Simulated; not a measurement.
# Bands, cutoff and cost in G0W0 for MgF2 (Sellaite), part 2 of 2

Aim: see how the G0W0 gap of MgF2 (Sellaite) on PBE moves with empty bands and screening cutoff, and what each rung costs.

G0W0 on PBE, plane waves, PAW. Known limits of the many-body steps: not at the basis limit.

So far. Step 4 (657 empty bands, screening to 270 eV): Against the run with 4×4×6 mesh, 388 empty bands, screening to 190 eV, hard PAW files, the gap moves by +0.17 eV.

### 5. 1098 empty bands, screening to 380 eV

The input, input.yaml:

```yaml
crystal:
  lattice:
    - [4.625, 0.0, 0.0]
    - [0.0, 4.625, 0.0]
    - [0.0, 0.0, 3.052]
  atoms:
    - { symbol: Mg, position: [0.0, 0.0, 0.0] }
    - { symbol: Mg, position: [0.5, 0.5, 0.5] }
    - { symbol: F, position: [0.303, 0.303, 0.0] }
    - { symbol: F, position: [0.197, 0.803, 0.5] }
    - { symbol: F, position: [0.697, 0.697, 0.0] }
    - { symbol: F, position: [0.803, 0.197, 0.5] }
kpoints:
  mp_grid: { grid: [4, 4, 6] }
hamiltonian:
  xc: pbe
  pseudopotentials: { kind: paw, source: dft }
scf:
  occupations: { method: fixed }
gw:
  n_empty_bands: 1098
  ecut_chi: 380
  qp_bands: [v2, c2]
  qp_kpoints: band_edges
  screening: { model: contour_deformation }
```

The run is started by

```console
> dft run input.yaml --threads 4 --pin off --max-ram 138240MiB --backend cuda --events-out ev --progress --plain --runs-dir out --devices 1 --max-vram 26GiB
```

Numbers of over 12 decimals in the logs are rounded to 6 here.

Log:

```text
GPUs: using 1 of 1 available (devices: 1).
[...]
GPU FFT provider: cuFFT
GPU libraries: cuBLAS 13.8.2, cuFFT 12.4.0, cuSOLVER 12.3.4
Crystal: 6 atoms, lattice volume = 65.284 Å³
Basis set: ecut = 1050 eV, 5049 PW (Γ)
Bands: 30, of which v1, the nominal top of the filled ones, is band 24 counted from 1 (23 counted from 0)
Symmetry: 16 space group operations
[...]
k-points: 24 of 96
[...]
3    24      1.5302   -31.3332     4.8690   -23.1360  0.8100    -1.9025    -1.7980  root ?
[...]
23    23      1.9031   -31.9665     4.7596   -23.9407  0.8121    -1.4565    -1.3632  root
    23    24      1.9031   -31.9665     4.7596   -23.9407  0.8121    -1.4565    -1.3632  root
    23    25     15.7204    -7.1399    -3.8855   -12.9612  0.8849    17.6751    17.6562  root
    23    26     15.7204    -7.1399    -3.8855   -12.9612  0.8849    17.6751    17.6562  root
[key lines of the parts left out:]
SCF converged after 8 iterations
Free energy (F): -7091.157546 eV
Fermi energy:    2.379683 eV
```

Run time: 2.8 min. Hardware: 1 × NVIDIA H100 80GB HBM3 (shared by 3 runs) with 4 threads of AMD EPYC 7R13 (Zen 3), shared host; peak memory 8.8 GiB; 5.4 min of CPU time.

Numbers from this step:

* bands summed: 1122
* RPA ε∞ on this mesh (eigenvalues): 1.927, 1.927, 1.958
* plane waves in the screening matrix: 1089
* G0W0 gap on the mesh: 11.75 eV
* k of the valence top: 0, 0, 0
* k of the conduction bottom: 0, 0, 0
* starting gap on the mesh: 7.123 eV
* least direct G0W0 gap on the computed points: 11.75 eV

Against the run with 4×4×6 mesh, 657 empty bands, screening to 270 eV, hard PAW files, the gap moves by +0.14 eV.

### 6. Changing the k mesh: 6×6×8 mesh, 171 empty bands, screening to 110 eV, hard PAW files

A second mesh at equal bands and cutoff isolates the sampling error. Bands and cutoff differ from the step before, so it is read against an earlier run that matches them.

Edit input.yaml of step 5 so:

```diff
@@ -13,3 +13,3 @@
 kpoints:
-  mp_grid: { grid: [4, 4, 6] }
+  mp_grid: { grid: [6, 6, 8] }
 hamiltonian:
@@ -20,4 +20,4 @@
 gw:
-  n_empty_bands: 1098
-  ecut_chi: 380
+  n_empty_bands: 171
+  ecut_chi: 110.0
   qp_bands: [v2, c2]
```

Log:

```text
GPUs: using 1 of 1 available (devices: 1).
[...]
GPU FFT provider: cuFFT
GPU libraries: cuBLAS 13.8.2, cuFFT 12.4.0, cuSOLVER 12.3.4
Crystal: 6 atoms, lattice volume = 65.284 Å³
Basis set: ecut = 1050 eV, 5049 PW (Γ)
Bands: 30, of which v1, the nominal top of the filled ones, is band 24 counted from 1 (23 counted from 0)
Symmetry: 16 space group operations
[...]
k-points: 50 of 288
[...]
1    26     15.0098    -5.9905    -3.4869   -11.2045  0.8868    16.7522    16.7369  root
[...]
49    23      1.9031   -31.9627     5.3481   -23.9407  0.8198    -0.8301    -0.7708  root
    49    24      1.9031   -31.9627     5.3481   -23.9407  0.8198    -0.8301    -0.7708  root
    49    25     15.7204    -7.1436    -3.7594   -12.9612  0.8863    17.8007    17.7785  root
    49    26     15.7204    -7.1436    -3.7594   -12.9612  0.8863    17.8007    17.7785  root
[key lines of the parts left out:]
SCF converged after 8 iterations
Free energy (F): -7091.157553 eV
Fermi energy:    2.379677 eV
```

Elapsed: 1.7 min, on 1 × NVIDIA H100 80GB HBM3 (shared by 3 runs) with 4 threads; peak memory 2.3 GiB; 3 min of CPU time.

Numbers from this step:

```
bands summed                                 : 195
RPA ε∞ on this mesh (eigenvalues)            : 1.935, 1.935, 1.965
plane waves in the screening matrix          : 177
G0W0 gap on the mesh                         : 11.20 eV
k of the valence top                         : 0, 0, 0
k of the conduction bottom                   : 0, 0, 0
starting gap on the mesh                     : 7.123 eV
least direct G0W0 gap on the computed points : 11.20 eV
```

Against the run with 4×4×6 mesh, 171 empty bands, screening to 110 eV, hard PAW files, the gap moves by −0.005 eV.

### 7. Side by side

Times are wall times on 1 × NVIDIA H100 80GB HBM3 (shared by 3 runs) with 4 threads of AMD EPYC 7R13 (Zen 3), shared host, good to a factor of about two.

| mesh | files | frequency | bands summed | cutoff (eV) | start (eV) | G0W0 (eV) | time | host memory (GiB) |
| --- | --- | --- | --- | --- | --- | --- | --- | --- |
| 4×4×6 | hard PAW | contour deformation | 195 | 110 | 7.123 | 11.205 | 21 s | 1.6 |
| 4×4×6 | hard PAW | contour deformation | 412 | 190 | 7.123 | 11.439 | 35 s | 2.6 |
| 4×4×6 | hard PAW | contour deformation | 681 | 270 | 7.123 | 11.614 | 63 s | 4.5 |
| 4×4×6 | hard PAW | contour deformation | 1122 | 380 | 7.123 | 11.752 | 2.8 min | 8.8 |
| 6×6×8 | hard PAW | contour deformation | 195 | 110 | 7.123 | 11.200 | 1.7 min | 2.3 |

How the two edges are built up, in eV (the quasiparticle level is the starting level plus Σx plus Σc less Vxc):

```
       run               edge  start      Σx     Σc     Vxc     Z     QP
 195 bands        valence top   2.38  -32.47   5.43  -24.42  0.82  -0.24
 195 bands  conduction bottom   9.50   -7.40  -3.14  -12.00  0.89  10.96
 412 bands        valence top   2.38  -32.47   5.20  -24.42  0.81  -0.47
 412 bands  conduction bottom   9.50   -7.40  -3.13  -12.00  0.89  10.97
 681 bands        valence top   2.38  -32.47   5.00  -24.42  0.81  -0.67
 681 bands  conduction bottom   9.50   -7.40  -3.16  -12.00  0.89  10.94
1122 bands        valence top   2.38  -32.47   4.82  -24.42  0.81  -0.85
1122 bands  conduction bottom   9.50   -7.40  -3.20  -12.00  0.89  10.90
```

### 8. What came out

| Quantity | Value |
| --- | --- |
| 195 bands, 110 eV | 11.205 eV |
| 412 bands, 190 eV | 11.439 eV |
| 681 bands, 270 eV | 11.614 eV |
| 1122 bands, 380 eV | 11.752 eV |
| estimated limit in bands and cutoff | 11.96 eV |
| mesh and start | 4×4×6, PBE |

In words: A line in one over the bands through the two highest rungs gives 11.96 eV, +0.21 eV from the top rung; the pair below gives 11.88 eV, so the estimate is still climbing. The rungs stand 0.76 eV (195 bands), 0.53 eV (412 bands), 0.35 eV (681 bands) and 0.21 eV (1122 bands) from it. From 195 to 1122 bands the gap moves by +0.55 eV while the time grows 7.9-fold. Σc changes by −0.61 eV at the valence top and −0.06 eV at the conduction bottom, so the valence edge carries most of the change. On the 6×6×8 mesh in place of 4×4×6 the gap differs by −0.005 eV, of which +0.00 eV is already in the start. Gaps are over the mesh's points; an edge off the mesh would be missed.

[Paths, hosts, dates, memory and timing lines, banners, echoed tables and standing remarks are left out of the program output.]

[Logs are printed without paths, hosts, clocks, repeated set-up lines and the standing remarks that a program may print on its own settings, such as how far it seeks lower states.]

[Runs of the session that timed out or met a known fault of the program may be left out.]

[Cells called generated may have been cut or substituted from an entry of the Crystallography Open Database or the Materials Project.]

[Hosts, paths, dates, database ids (printed as entryN), source tags and the programs' standing remarks are cut or masked in the printed files.]
